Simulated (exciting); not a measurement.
**ZrS2: the S K edge from the Bethe–Salpeter equation**

Wanted: the near-edge spectrum and the bound core excitons at the S K edge of ZrS2.

Method: X-ray absorption, core-level Bethe-Salpeter equation, exchange and statically screened direct term, Tamm-Dancoff, all-electron LAPW+lo LDA, in exciting sodium.

## Step 1: The starting structure

Symmetry: P-3m1, No. 164, trigonal system. The conventional cell has a = 3.630 Å, b = 3.630 Å, c = 5.850 Å, α = 90.00°, β = 90.00°, γ = 120.00°. Nearest to Zr lie 6 S at 2.55 Å. Nearest to S lie 3 Zr at 2.55 Å. Farther neighbours and most contacts between anions are not listed.

As a file:

```cif
data_structure
_symmetry_space_group_name_H-M 'P 1'
_symmetry_Int_Tables_number 1
_cell_length_a 3.6300
_cell_length_b 3.6300
_cell_length_c 5.8500
_cell_angle_alpha 90.000
_cell_angle_beta 90.000
_cell_angle_gamma 120.000
_cell_volume 66.76
loop_
_atom_site_label
_atom_site_type_symbol
_atom_site_fract_x
_atom_site_fract_y
_atom_site_fract_z
_atom_site_occupancy
Zr1 Zr 0.00000 0.00000 0.00000 1
S2 S 0.66667 0.33333 0.75080 1
S3 S 0.33333 0.66667 0.24920 1
```

Differences between curves are given as r.m.s. difference over r.m.s. height.

## Step 2: Ground state

The species files are the program's own, with muffin-tin radii set in the input.

File input.xml:

```
<input>
  <title>ZrS2</title>
  <structure speciespath="." autormt="false" epslat="1.0e-5">
    <crystal>
      <basevect>6.8597040181 0.0000000000 0.0000000000</basevect>
      <basevect>-3.4298520091 5.9406779420 0.0000000000</basevect>
      <basevect>0.0000000000 0.0000000000 11.0548978270</basevect>
    </crystal>
    <species speciesfile="Zr.xml" rmt="2.300">
      <atom coord="0.0000000000 0.0000000000 0.0000000000"/>
    </species>
    <species speciesfile="S.xml" rmt="2.300">
      <atom coord="0.6666666667 0.3333333333 0.7508000000"/>
      <atom coord="0.3333333333 0.6666666667 0.2492000000"/>
    </species>
  </structure>
  <groundstate do="fromscratch" xctype="LDA_PW" ngridk="5 5 2" rgkmax="7" gmaxvr="14" nempty="8" swidth="0.001" maxscl="100" epsengy="1e-5"/>
</input>
```

Started as:

```
$ OMP_NUM_THREADS=1 mpirun -n 4 exciting
```

Log:

```text
EXCITING SODIUM started
********************************************************************************
* Ground-state run starting from atomic densities                              *
********************************************************************************
+ Starting initialization                                                      +
 Lattice vectors (cartesian) :
      6.8597040181      0.0000000000      0.0000000000
     -3.4298520091      5.9406779420      0.0000000000
      0.0000000000      0.0000000000     11.0548978270
 Reciprocal lattice vectors (cartesian) :
      0.9159557454      0.5288272962     -0.0000000000
      0.0000000000      1.0576545924      0.0000000000
      0.0000000000     -0.0000000000      0.5683621328
 Unit cell volume                           :     450.5013732361
 Brillouin zone volume                      :       0.5506092282
 Species :    1 (Zr)
     parameters loaded from                 :    Zr.xml
     name                                   :    zirconium
     nuclear charge                         :     -40.00000000
     electronic charge                      :      40.00000000
     atomic mass                            :  166291.17910000
     muffin-tin radius                      :       2.30000000
     # of radial points in muffin-tin       :     400
     atomic positions (lattice) :
       1 :   0.00000000  0.00000000  0.00000000
 Species :    2 (S)
     parameters loaded from                 :    S.xml
     name                                   :    sulphur
     nuclear charge                         :     -16.00000000
     electronic charge                      :      16.00000000
     atomic mass                            :   58452.74216000
     muffin-tin radius                      :       2.30000000
     # of radial points in muffin-tin       :     300
     atomic positions (lattice) :
       1 :   0.66666667  0.33333333  0.75080000
       2 :   0.33333333  0.66666667  0.24920000
 Total number of atoms per unit cell        :       3
 Spin treatment                             :    spin-unpolarised
 Number of Bravais lattice symmetries       :      24
 Number of crystal symmetries               :      12
 k-point grid                               :       5    5    2
 Total number of k-points                   :      10
 k-point set is reduced with crystal symmetries
 R^MT_min * |G+k|_max (rgkmax)              :       7.00000000
 Species with R^MT_min                      :       1 (Zr)
 Maximum |G+k| for APW functions            :       3.04347826
 Maximum |G| for potential and density      :      14.00000000
 G-vector grid sizes                        :      32    32    50
 Total number of G-vectors                  :   20857
 Maximum angular momentum used for
     APW functions                          :       8
     computing H and O matrix elements      :       8
     potential and density                  :       8
     inner part of muffin-tin               :       2
 Total nuclear charge                       :     -72.00000000
 Total electronic charge                    :      72.00000000
 Total core charge                          :      48.00000000
 Total valence charge                       :      24.00000000
 Number of empty states                     :       8
 Total number of valence states             :      21
 Maximum Hamiltonian size                   :     254
 Maximum number of plane-waves              :     233
 Total number of local-orbitals             :      21
 Exchange-correlation type                  :       3
     Perdew-Wang, Phys. Rev. B 45, 13244 (1992)
 Smearing scheme                            :    Gaussian
 Smearing width                             :       0.00100000
 Using multisecant Broyden potential mixing
+ Ending initialization                                                        +
********************************************************************************
* Groundstate module started                                                   *
********************************************************************************
 Output level for this task is set to normal
+ Self-consistent loop started                                                 +
 Density and potential initialised from atomic data
+ SCF iteration number :    1                                                  +
 Total energy                               :     -4388.26978753
 _______________________________________________________________
 Fermi energy                               :         0.16905911
 Kinetic energy                             :      4515.34875641
 Coulomb energy                             :     -8744.36607551
 Exchange energy                            :      -153.06726569
 Correlation energy                         :        -6.18520275
 DOS at Fermi energy (states/Ha/cell)       :         0.00000000
 Electron charges :
     core                                   :        48.00000000
     core leakage                           :         0.00009844
     valence                                :        24.00000000
     interstitial                           :         4.94458846
     charge in muffin-tin spheres :
                  atom     1    Zr          :        36.86708261
                  atom     2     S          :        15.09416447
                  atom     3     S          :        15.09416447
     total charge in muffin-tins            :        67.05541154
     total charge                           :        72.00000000
 Estimated fundamental gap                  :         0.06236088
        valence-band maximum at    1      0.0000  0.0000  0.0000
     conduction-band minimum at    8      0.4000  0.0000  0.5000
[... further iterations ...]
| Convergence targets achieved. Performing final SCF iteration                 +
 Total energy                               :     -4391.48587072
 _______________________________________________________________
 Fermi energy                               :         0.17506119
 Kinetic energy                             :      4512.60127942
 Coulomb energy                             :     -8744.86852738
 Exchange energy                            :      -153.03633273
 Correlation energy                         :        -6.18229004
 DOS at Fermi energy (states/Ha/cell)       :         0.00000000
 Electron charges :
     core                                   :        48.00000000
     core leakage                           :         0.00009855
     valence                                :        24.00000000
     interstitial                           :         5.14168058
     charge in muffin-tin spheres :
                  atom     1    Zr          :        37.13806374
                  atom     2     S          :        14.86012784
                  atom     3     S          :        14.86012784
     total charge in muffin-tins            :        66.85831942
     total charge                           :        72.00000000
 Estimated fundamental gap                  :         0.02936718
        valence-band maximum at    1      0.0000  0.0000  0.0000
     conduction-band minimum at    8      0.4000  0.0000  0.5000
+ Self-consistent loop stopped                                                 +
 STATE.OUT is written
********************************************************************************
* Groundstate module stopped                                                   *
********************************************************************************
 Total time spent (seconds)                 :        17.70
- CAUTION! Warnings have been written in file WARNING.OUT !                    -
| EXCITING SODIUM stopped                                                      =
```

The job ended after 20 s (4 MPI ranks of Intel Xeon at 2.70GHz, shared host).

The warnings file holds hints only, no warning.

The mesh shows a gap of 0.80 eV. Core levels (Dirac, from the valence top):

| atom | level | energy (eV) |
| --- | --- | --- |
| S | 1s1/2 | -2389.6 |
| S | 2s1/2 | -203.5 |
| S | 2p1/2 | -150.1 |
| S | 2p3/2 | -148.8 |

## Step 3: A richer basis for the empty states

Each species file gets more local orbitals, built from u and its energy derivative at 0.15 Ha and u at 0.9 Ha.

input.xml is that of step 2.

File SPECIES.xml, added lines:

```
<lo l="L">  <!-- L = 0, 1, 2 -->
  <wf matchingOrder="0" trialEnergy="0.1500" searchE="false"/>
  <wf matchingOrder="1" trialEnergy="0.1500" searchE="false"/>
  <wf matchingOrder="0" trialEnergy="0.9000" searchE="false"/>
</lo>
```

Started as:

```
$ OMP_NUM_THREADS=1 mpirun -n 4 exciting
```

Log:

```text
EXCITING SODIUM started
********************************************************************************
* Ground-state run starting from atomic densities                              *
********************************************************************************
+ Starting initialization                                                      +
[... lattice and species ...]
 Spin treatment                             :    spin-unpolarised
 Number of Bravais lattice symmetries       :      24
[...]
+ Self-consistent loop stopped                                                 +
 STATE.OUT is written
********************************************************************************
* Groundstate module stopped                                                   *
********************************************************************************
 Total time spent (seconds)                 :        18.85
- CAUTION! Warnings have been written in file WARNING.OUT !                    -
| EXCITING SODIUM stopped                                                      =
[key lines of the parts left out:]
Total energy                               :     -4391.48720558
Fermi energy                               :         0.17537272
```

Wall time 21 s (4 MPI ranks).

Against the first ground state the total energy moves by -12 meV an atom and the gap by 0.00 eV.

[end of part 1 of 2]

[Banner, clock and machine lines of the logs are left out without a mark of their own.]

[Logs are printed without paths, hosts, clocks, repeated set-up lines and the standing remarks that a program may print on its own settings, such as how far it seeks lower states.]

[Hosts, paths, dates, database ids (printed as entryN), source tags and the programs' standing remarks are cut or masked in the printed files.]
